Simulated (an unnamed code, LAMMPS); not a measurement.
# Site preference of a vacancy of O in Ga2O3 with crystalline order left by the classical run (100 atoms)

Aim: make a vacancy of O at several sites of Ga2O3 with crystalline order left by the classical run (100 atoms), relax each, and compare their energies.

Calculated with the unnamed code; Kohn-Sham DFT, revPBE, PAW (set soft_2), plane waves.

## 1. Set-up

The cell holds 100 atoms: 40 Ga and 60 O. Cell: a = 10.044 Å, b = 10.044 Å, c = 10.044 Å, α = 90.0°, β = 90.0°, γ = 90.0°. 100 atoms (40 Fe, 60 O) placed at random at 4.44 g/cm³, melted at 5000 K for 10 ps at fixed volume with the Morse and Coulomb pair potential with partial charges (Pedone, Malavasi, Menziani, Cormack and Segre, J. Phys. Chem. B 110, 11780 (2006)). Quenched from 5000 K to 300 K at 100 K/ps and fixed volume, held 10 ps at zero pressure, then minimised at fixed cell. Then Fe was replaced by Ga and the cell scaled by 1.003 (the potential has no terms for the new elements, so the cell is a start for a DFT relaxation).

What the set-up can't give: The quench rate of 100 K/ps is orders of magnitude faster than experiment, which tends to freeze in extra defects. The network of bonds at the start is that of the classical potential that made the cell, and needn't be the one that DFT or experiment would give. Only the Γ point is sampled, in a cell whose shortest periodic width is 10 Å.

## 2. Single point at the start

The forces at the start show how far the geometry lies from a minimum of this functional.

Input file input.yaml:

```yaml
crystal:
  lattice:
    - [10.04407, 0.0, 0.0]
    - [0.0, 10.04407, 0.0]
    - [0.0, 0.0, 10.04407]
  atoms:
    - { symbol: Ga, position: [0.75672, 0.13839, 0.37233] }
    - { symbol: Ga, position: [0.75884, 0.32205, 0.62576] }
    - { symbol: Ga, position: [0.23537, 0.69813, 0.08063] }
    - { symbol: Ga, position: [0.50308, 0.88714, 0.29846] }
    - { symbol: Ga, position: [0.49281, 0.74433, 0.55733] }
    - { symbol: Ga, position: [0.49921, 0.60449, 0.21124] }
    - { symbol: Ga, position: [0.2304, 0.43052, 0.9838] }
    - { symbol: Ga, position: [0.74124, 0.60845, 0.70684] }
    - { symbol: Ga, position: [0.45756, 0.69369, 0.86833] }
    - { symbol: Ga, position: [0.25629, 0.61158, 0.67813] }
    - { symbol: Ga, position: [0.26139, 0.42911, 0.2816] }
    - { symbol: Ga, position: [0.22154, 0.15221, 0.88395] }
    - { symbol: Ga, position: [0.97155, 0.26608, 0.09293] }
    - { symbol: Ga, position: [0.00885, 0.33549, 0.75918] }
    - { symbol: Ga, position: [0.22068, 0.10276, 0.2064] }
    - { symbol: Ga, position: [0.96325, 0.90666, 0.26225] }
    - { symbol: Ga, position: [0.01522, 0.79726, 0.58704] }
    - { symbol: Ga, position: [0.71455, 0.50861, 0.9596] }
    - { symbol: Ga, position: [0.71187, 0.36185, 0.18626] }
    - { symbol: Ga, position: [0.01217, 0.28213, 0.3865] }
    - { symbol: Ga, position: [0.73187, 0.15545, 0.86289] }
    - { symbol: Ga, position: [0.45692, 0.2413, 0.06766] }
    - { symbol: Ga, position: [0.49063, 0.13854, 0.69948] }
    - { symbol: Ga, position: [0.97871, 0.57012, 0.18171] }
    - { symbol: Ga, position: [0.25455, 0.99051, 0.45562] }
    - { symbol: Ga, position: [0.44747, 0.95204, 0.981] }
    - { symbol: Ga, position: [0.00348, 0.06603, 0.67735] }
    - { symbol: Ga, position: [0.47218, 0.41295, 0.79888] }
    - { symbol: Ga, position: [0.49472, 0.1575, 0.39158] }
    - { symbol: Ga, position: [0.70505, 0.06927, 0.10478] }
    - { symbol: Ga, position: [0.99066, 0.61858, 0.83675] }
    - { symbol: Ga, position: [0.25295, 0.72552, 0.36082] }
    - { symbol: Ga, position: [0.51319, 0.44506, 0.4749] }
    - { symbol: Ga, position: [0.02561, 0.5237, 0.52011] }
    - { symbol: Ga, position: [0.73677, 0.79814, 0.05399] }
    - { symbol: Ga, position: [0.75722, 0.93254, 0.53681] }
    - { symbol: Ga, position: [0.75993, 0.63366, 0.41022] }
    - { symbol: Ga, position: [0.2641, 0.26808, 0.54213] }
    - { symbol: Ga, position: [0.73588, 0.87869, 0.79674] }
    - { symbol: Ga, position: [0.23169, 0.89301, 0.78116] }
    - { symbol: O, position: [0.15336, 0.67558, 0.51744] }
    - { symbol: O, position: [0.91385, 0.54786, 0.36426] }
    - { symbol: O, position: [0.66624, 0.77268, 0.62898] }
    - { symbol: O, position: [0.89034, 0.08992, 0.49709] }
    - { symbol: O, position: [0.29689, 0.28379, 0.15542] }
    - { symbol: O, position: [0.33329, 0.54807, 0.84964] }
    - { symbol: O, position: [0.16129, 0.16096, 0.39929] }
    - { symbol: O, position: [0.3723, 0.77892, 0.7057] }
    - { symbol: O, position: [0.35436, 0.29542, 0.90273] }
    - { symbol: O, position: [0.64416, 0.24744, 0.49235] }
    - { symbol: O, position: [0.38314, 0.04358, 0.2896] }
    - { symbol: O, position: [0.37856, 0.77154, 0.19844] }
    - { symbol: O, position: [0.58992, 0.91696, 0.13385] }
    - { symbol: O, position: [0.38616, 0.09855, 0.54226] }
    - { symbol: O, position: [0.60198, 0.19456, 0.22442] }
    - { symbol: O, position: [0.13806, 0.94548, 0.59402] }
    - { symbol: O, position: [0.40974, 0.32212, 0.64766] }
    - { symbol: O, position: [0.62989, 0.29465, 0.76912] }
    - { symbol: O, position: [0.1112, 0.74338, 0.76673] }
    - { symbol: O, position: [0.78656, 0.97128, 0.95577] }
    - { symbol: O, position: [0.93162, 0.35406, 0.55638] }
    - { symbol: O, position: [0.60414, 0.73038, 0.37055] }
    - { symbol: O, position: [0.8505, 0.27531, 0.28932] }
    - { symbol: O, position: [0.39997, 0.31757, 0.38824] }
    - { symbol: O, position: [0.88666, 0.90742, 0.68472] }
    - { symbol: O, position: [0.1632, 0.41068, 0.45492] }
    - { symbol: O, position: [0.88082, 0.81583, 0.43329] }
    - { symbol: O, position: [0.11021, 0.48774, 0.71663] }
    - { symbol: O, position: [0.37588, 0.83903, 0.45144] }
    - { symbol: O, position: [0.81427, 0.70382, 0.87778] }
    - { symbol: O, position: [0.09171, 0.58024, 0.99395] }
    - { symbol: O, position: [0.07358, 0.38409, 0.20844] }
    - { symbol: O, position: [0.14428, 0.89847, 0.31644] }
    - { symbol: O, position: [0.80867, 0.00799, 0.24521] }
    - { symbol: O, position: [0.37718, 0.57025, 0.35993] }
    - { symbol: O, position: [0.04194, 0.10374, 0.15927] }
    - { symbol: O, position: [0.87897, 0.19436, 0.75438] }
    - { symbol: O, position: [0.68955, 0.50349, 0.55872] }
    [... 16 atom lines left out ...]
    - { symbol: O, position: [0.62508, 0.47953, 0.30258] }
    - { symbol: O, position: [0.14361, 0.64072, 0.23911] }
    - { symbol: O, position: [0.09739, 0.01743, 0.8479] }
    - { symbol: O, position: [0.56387, 0.11536, 0.96534] }
    - { symbol: O, position: [0.61913, 0.99797, 0.42426] }
    - { symbol: O, position: [0.36431, 0.03764, 0.79729] }
kpoints:
  mp_grid: { grid: [1, 1, 1] }
hamiltonian:
  xc: revpbe
scf:
  occupations: { method: fixed }
output:
  forces: true
```

Launch:

```bash
$ dft run input.yaml --threads 4 --pin off --max-ram 8192MiB --backend cpu --events-out ev --progress --plain --runs-dir out
```

Numbers of over 12 decimals in the logs are rounded to 6 here.

The program printed:

```text
[...]
Pseudopotentials: kind: paw
Pseudopotential: Ga, paw, valence charge 13, recommended cutoff 420 eV (normal), Ga.paw
Pseudopotential: O, paw, valence charge 6, recommended cutoff 420 eV (normal), O.paw
[... 5 lines on functional and potentials left out ...]
Crystal: 100 atoms, lattice volume = 1013.279 Å³
Basis set: ecut = 420 eV, 19837 PW (Γ), exchange–correlation on 144×144×144 points (8 copies of the dense FFT grid, shifted against one another)
Bands: 540, of which v1, the nominal top of the filled ones, is band 440 counted from 1 (439 counted from 0)
Symmetry: 1 space group operations
Space group: P1 (ITA 1), of the structure as read, at distance tolerance 1.0e-4 Å
k-points: 1
[... 7 lines on functional and potentials left out ...]
Initial density: superposition of atomic densities (neutral atoms: chi_scale 0, normalization atom), corrected by the library's trained network
Initial wavefunctions: pseudopotential atomic-orbital guess
[...]
SCF iter   1: F=—  HF=-185612.004570 eV  |F-HF|=—  |Δ(HF+E_count)|=         —  Δρ=5.21e-3  dr2=2.79e-1  ethr=1.77e-3  ⟨swp⟩=5.0  Hψ=1516  notcnv=0  defer=98
preconditioner: auto → Resta (q_TF=auto, 2.665 Å⁻¹)  ε∞=4.8  [insulator: Δε(μ)=1.643 eV  Ē_g=17.738 eV  n_scr=340 (ndim 8)  ℏωp=34.6 eV  f_vac=0.037  ε∞_Penn≈4.8]
[...]
SCF iter   9: F=—  HF=-185611.938975 eV  |F-HF|=—  |Δ(HF+E_count)|=   2.20e-6  Δρ=7.50e-6  dr2=5.57e-7  ethr=2.22e-10  ⟨swp⟩=2.0  Hψ=884  notcnv=0  defer=97
SCF iter  10: F=-185611.938975 eV  HF=-185611.938975 eV  |F-HF|=1.03e-7  |Δ(HF+E_count)|=   3.33e-7  Δρ=2.37e-6  dr2=7.81e-8  ethr=1.14e-11  ⟨swp⟩=3.0  Hψ=2026  notcnv=0
SCF 1 converged in 10 iterations: F = -185611.938975 eV  dr2 = 7.81e-8
[...]
SCF converged after 10 iterations
Free energy (F): -185611.938975 eV
Harris-Foulkes:  -185611.938975 eV  (|F-HF|=1.03e-7)
Internal energy: -185611.938975 eV  (E = F + TS)
E sigma→0 (E₀):  -185611.938975 eV
Fermi energy:    9.272743 eV
--- Per-component energies (eV) ---
[...]
Σ components = -185611.938975   (vs F -185611.938975, Δ=0.00e0)
--- Forces (eV/Å), atoms counted from 1 ---
  atom   1  Ga     0.64294482    -0.18137605     0.53220288
  atom   2  Ga    -0.36461105    -0.15445541    -0.80948046
  atom   3  Ga     0.50560296    -0.85051388     0.80131326
  atom   4  Ga     0.23048558    -0.10707172    -0.26015849
[...]
atom 100  O      0.19899830    -0.07026399     0.52715153
  max |Σ_I F_I| component: 5.85e-5 eV/Å
```

It took 20 s on 4 threads of Arm Neoverse V2, shared host; peak memory 1.6 GiB.

The column dr2 measures how far the density is from self-consistency, as an energy; F and HF (Harris–Foulkes) agree once it is small.

The r.m.s. force at the start is 0.34 eV/Å.

## 3. Relaxation

With the cell held, the atoms are moved downhill towards a nearby minimum.

Input file input.yaml:

```yaml
crystal:
  lattice:
    - [10.04407, 0.0, 0.0]
    - [0.0, 10.04407, 0.0]
    - [0.0, 0.0, 10.04407]
  atoms:
    [... the 100 atom lines of step 2 ...]
kpoints:
  mp_grid: { grid: [1, 1, 1] }
hamiltonian:
  xc: revpbe
scf:
  occupations: { method: fixed }
output:
  forces: true
relax:
  f_tol: 0.05
  max_steps: 120
```

The program printed:

```text
[...]
Crystal: 100 atoms, lattice volume = 1013.279 Å³
Basis set: ecut = 420 eV, 19837 PW (Γ), exchange–correlation on 144×144×144 points (8 copies of the dense FFT grid, shifted against one another)
Bands: 540, of which v1, the nominal top of the filled ones, is band 440 counted from 1 (439 counted from 0)
Symmetry: 1 space group operations
[...]
k-points: 1
[...]
SCF iter   1: F=—  HF=-185612.004570 eV  |F-HF|=—  |Δ(HF+E_count)|=         —  Δρ=5.21e-3  dr2=2.79e-1  ethr=1.77e-3  ⟨swp⟩=5.0  Hψ=1516  notcnv=0  defer=98
[...]
SCF iter   6: F=—  HF=-185611.938933 eV  |F-HF|=—  |Δ(HF+E_count)|=   2.63e-4  Δρ=7.51e-5  dr2=6.43e-5  ethr=3.09e-8  ⟨swp⟩=2.0  Hψ=838  notcnv=0  defer=98
SCF iter   7: F=-185611.938969 eV  HF=-185611.938957 eV  |F-HF|=1.19e-5  |Δ(HF+E_count)|=   2.47e-5  Δρ=2.77e-5  dr2=1.11e-5  ethr=7.10e-9  ⟨swp⟩=4.0  Hψ=1670  notcnv=0
SCF 1 converged in 7 iterations: F = -185611.938969 eV  dr2 = 1.11e-5
[...]
relax step   1: F+E_penalty+E_count = -185611.93896906 eV  Δ(F+E_penalty+E_count) = +0.000e0 eV  max|allowed force component| = 9.271e-1 eV/Å  Δτ_max = 0.0000 Å  (7 SCF iters, dr2 threshold 6.25e-5 eV, accepted)
[...]
relax step   2: F+E_penalty+E_count = -185612.91795136 eV  Δ(F+E_penalty+E_count) = -9.790e-1 eV  max|allowed force component| = 5.851e-1 eV/Å  Δτ_max = 0.1022 Å  (6 SCF iters, dr2 threshold 5.37e-5 eV, accepted)
[...]
relax step   3: F+E_penalty+E_count = -185613.37081559 eV  Δ(F+E_penalty+E_count) = -4.529e-1 eV  max|allowed force component| = 3.024e-1 eV/Å  Δτ_max = 0.0746 Å  (7 SCF iters, dr2 threshold 2.14e-5 eV, accepted)
relax step   4: F+E_penalty+E_count = -185613.77458826 eV  Δ(F+E_penalty+E_count) = -4.038e-1 eV  max|allowed force component| = 1.592e-1 eV/Å  Δτ_max = 0.2000 Å  (8 SCF iters, dr2 threshold 2.44e-5 eV, accepted)
relax step   5: F+E_penalty+E_count = -185613.85077867 eV  Δ(F+E_penalty+E_count) = -7.619e-2 eV  max|allowed force component| = 1.213e-1 eV/Å  Δτ_max = 0.2000 Å  (8 SCF iters, dr2 threshold 6.77e-6 eV, accepted)
relax step   6: F+E_penalty+E_count = -185613.91383664 eV  Δ(F+E_penalty+E_count) = -6.306e-2 eV  max|allowed force component| = 1.483e-1 eV/Å  Δτ_max = 0.2000 Å  (8 SCF iters, dr2 threshold 4.08e-6 eV, accepted)
relax step   7: F+E_penalty+E_count = -185613.97826765 eV  Δ(F+E_penalty+E_count) = -6.443e-2 eV  max|allowed force component| = 1.251e-1 eV/Å  Δτ_max = 0.2000 Å  (7 SCF iters, dr2 threshold 1.28e-5 eV, accepted)
relax step   8: F+E_penalty+E_count = -185614.02751025 eV  Δ(F+E_penalty+E_count) = -4.924e-2 eV  max|allowed force component| = 3.047e-1 eV/Å  Δτ_max = 0.1952 Å  (7 SCF iters, dr2 threshold 1.11e-5 eV, accepted)
relax step   9: F+E_penalty+E_count = -185614.06856709 eV  Δ(F+E_penalty+E_count) = -4.106e-2 eV  max|allowed force component| = 6.022e-2 eV/Å  Δτ_max = 0.1686 Å  (6 SCF iters, dr2 threshold 6.60e-5 eV, accepted)
[...]
relax step  10: F+E_penalty+E_count = -185614.07172712 eV  Δ(F+E_penalty+E_count) = -3.160e-3 eV  max|allowed force component| = 3.441e-2 eV/Å  Δτ_max = 0.0267 Å  (9 SCF iters, accepted)
SCF converged after 9 iterations
Free energy (F): -185614.071727 eV
[...]
Internal energy: -185614.071727 eV  (E = F + TS)
E sigma→0 (E₀):  -185614.071727 eV
Fermi energy:    9.139926 eV
[...]
Σ components = -185614.071727   (vs F -185614.071727, Δ=0.00e0)
--- Forces (eV/Å), atoms counted from 1 ---
  atom   1  Ga    -0.00639359     0.00211725    -0.00083842
  atom   2  Ga    -0.00596477    -0.00457867     0.00771552
  atom   3  Ga    -0.00497670     0.00346131    -0.00673930
  atom   4  Ga    -0.00095012     0.00286363     0.00886542
[...]
atom 100  O      0.01142744    -0.00057510    -0.00551612
  max |Σ_I F_I| component: 9.04e-5 eV/Å
--- Relaxed structure (10 steps of the walk, 10 accepted, 0 SCFs on fresh bases) ---
  F+E_penalty+E_count = -185614.07172712 eV   max|allowed force component| = 3.441e-2 eV/Å
  atoms:
    - { symbol: Ga, position: [0.759206, 0.125324, 0.373902] }
    - { symbol: Ga, position: [0.747060, 0.330276, 0.598279] }
    - { symbol: Ga, position: [0.239461, 0.700589, 0.081870] }
    - { symbol: Ga, position: [0.498247, 0.887745, 0.301969] }
[...]
- { symbol: O, position: [0.366713, 0.032249, 0.802612] }
```

It took 2.5 min on 4 threads; peak memory 1.6 GiB; 9.6 min of CPU time.

The relaxation converged after 10 steps, 2.13 eV below its start, with a largest force component of 0.034 eV/Å.

## 4. Single point at the relaxed geometry

The electronic structure is read at the final geometry, in a run of its own.

Input file input.yaml:

```yaml
crystal:
  lattice:
    - [10.04407, 0.0, 0.0]
    - [0.0, 10.04407, 0.0]
    - [0.0, 0.0, 10.04407]
  atoms:
    - { symbol: Ga, position: [0.75921, 0.12532, 0.3739] }
    - { symbol: Ga, position: [0.74706, 0.33028, 0.59828] }
    - { symbol: Ga, position: [0.23946, 0.70059, 0.08187] }
    - { symbol: Ga, position: [0.49825, 0.88774, 0.30197] }
    - { symbol: Ga, position: [0.48895, 0.73847, 0.56414] }
    - { symbol: Ga, position: [0.50332, 0.61488, 0.20156] }
    [... 88 atom lines left out ...]
    - { symbol: O, position: [0.62793, 0.48727, 0.30253] }
    - { symbol: O, position: [0.15861, 0.61458, 0.23294] }
    - { symbol: O, position: [0.10466, 0.01808, 0.85779] }
    - { symbol: O, position: [0.57901, 0.12135, 0.95666] }
    - { symbol: O, position: [0.61216, 0.99685, 0.42355] }
    - { symbol: O, position: [0.36671, 0.03225, 0.80261] }
kpoints:
  mp_grid: { grid: [1, 1, 1] }
hamiltonian:
  xc: revpbe
scf:
  occupations: { method: fixed }
output:
  forces: true
  stress: true
  populations: intrinsic
  dos:
    method: { smearing: { sigma: 0.1 } }
    de: 0.1
    projected: { site_lists: { Ga: [Ga], O: [O] } }
  eigenvalues: true
  write_density: true
  write_potential: true
  volumetric_format: npy
```

The program printed:

```text
[...]
Crystal: 100 atoms, lattice volume = 1013.279 Å³
Basis set: ecut = 420 eV, 19837 PW (Γ), exchange–correlation on 144×144×144 points (8 copies of the dense FFT grid, shifted against one another)
Bands: 540, of which v1, the nominal top of the filled ones, is band 440 counted from 1 (439 counted from 0)
Symmetry: 1 space group operations
[...]
k-points: 1
[...]
SCF iter   1: F=—  HF=-185614.119966 eV  |F-HF|=—  |Δ(HF+E_count)|=         —  Δρ=4.82e-3  dr2=2.28e-1  ethr=1.77e-3  ⟨swp⟩=5.0  Hψ=1632  notcnv=0  defer=98
[...]
SCF iter  10: F=-185614.071716 eV  HF=-185614.071716 eV  |F-HF|=5.64e-8  |Δ(HF+E_count)|=   1.48e-7  Δρ=1.90e-6  dr2=4.90e-8  ethr=1.14e-11  ⟨swp⟩=20.0  Hψ=4815  notcnv=0
SCF 1 converged in 10 iterations: F = -185614.071716 eV  dr2 = 4.90e-8
[...]
SCF converged after 10 iterations
Free energy (F): -185614.071716 eV
[...]
Internal energy: -185614.071716 eV  (E = F + TS)
E sigma→0 (E₀):  -185614.071716 eV
Fermi energy:    9.139926 eV
[...]
--- Forces (eV/Å), atoms counted from 1 ---
  atom   1  Ga    -0.00699527     0.00361130     0.00007443
  atom   2  Ga    -0.00641344    -0.00507621     0.00762081
  atom   3  Ga    -0.00488321     0.00335467    -0.00708681
  atom   4  Ga    -0.00120751     0.00334152     0.00834387
  atom   5  Ga     0.00538436     0.00362665     0.01675025
  atom   6  Ga    -0.00495284     0.00390415     0.00000214
  atom   7  Ga    -0.00447034     0.00551679    -0.02048917
  atom   8  Ga    -0.01616886     0.00826369    -0.00174174
  atom   9  Ga     0.00603026     0.00313934    -0.02380776
  atom  10  Ga     0.00152067    -0.00180621     0.00838912
  atom  11  Ga    -0.00323023    -0.00009367    -0.01159301
  atom  12  Ga    -0.01221250    -0.01710916    -0.01158701
  atom  13  Ga    -0.00364371     0.00575971    -0.03148407
  atom  14  Ga    -0.01299117    -0.01153484     0.01699827
[...]
atom  99  O     -0.01529960    -0.00386460    -0.00257901
  atom 100  O      0.01168180    -0.00065573    -0.00558660
  max |Σ_I F_I| component: 6.87e-5 eV/Å
--- Stress (GPa, compression-positive) ---
        4.307285       0.773773      -0.012133
        0.773773      15.596343       2.313783
       -0.012133       2.313783      15.386726
  P = ⅓ Tr σ = 11.7635 GPa (117.635 kbar)
--- Band table (eV) ---
[...]
--- intrinsic populations: 100 sites ---
  site symbol       q [e]
     0     Ga     12.0101
     1     Ga     11.9481
     2     Ga     11.9420
[...]
99      O      6.6814
  spilling = 0.000000 (of n_electrons = 880.000000)
```

Run time: 32 s. Hardware: 4 threads; peak memory 1.7 GiB.

Numbers from this run:

| Property | Result |
| --- | --- |
| free energy | -185614.0717 eV |
| free energy per atom | -1856.1407 eV/atom |
| SCF cycles | 10 |
| pressure | 11.76 GPa |
| r.m.s. force component | 0.01091 eV/Å |
| longest force | 0.04716 eV/Å |
| Fermi energy | 9.14 eV |
| gap (highest filled to lowest empty level) | 1.861 eV |

[end of part 1 of 2]

[Logs are printed without paths, hosts, clocks, repeated set-up lines and the standing remarks that a program may print on its own settings, such as how far it seeks lower states.]

[Hosts, paths, dates, database ids (printed as entryN), source tags and the programs' standing remarks are cut or masked in the printed files.]
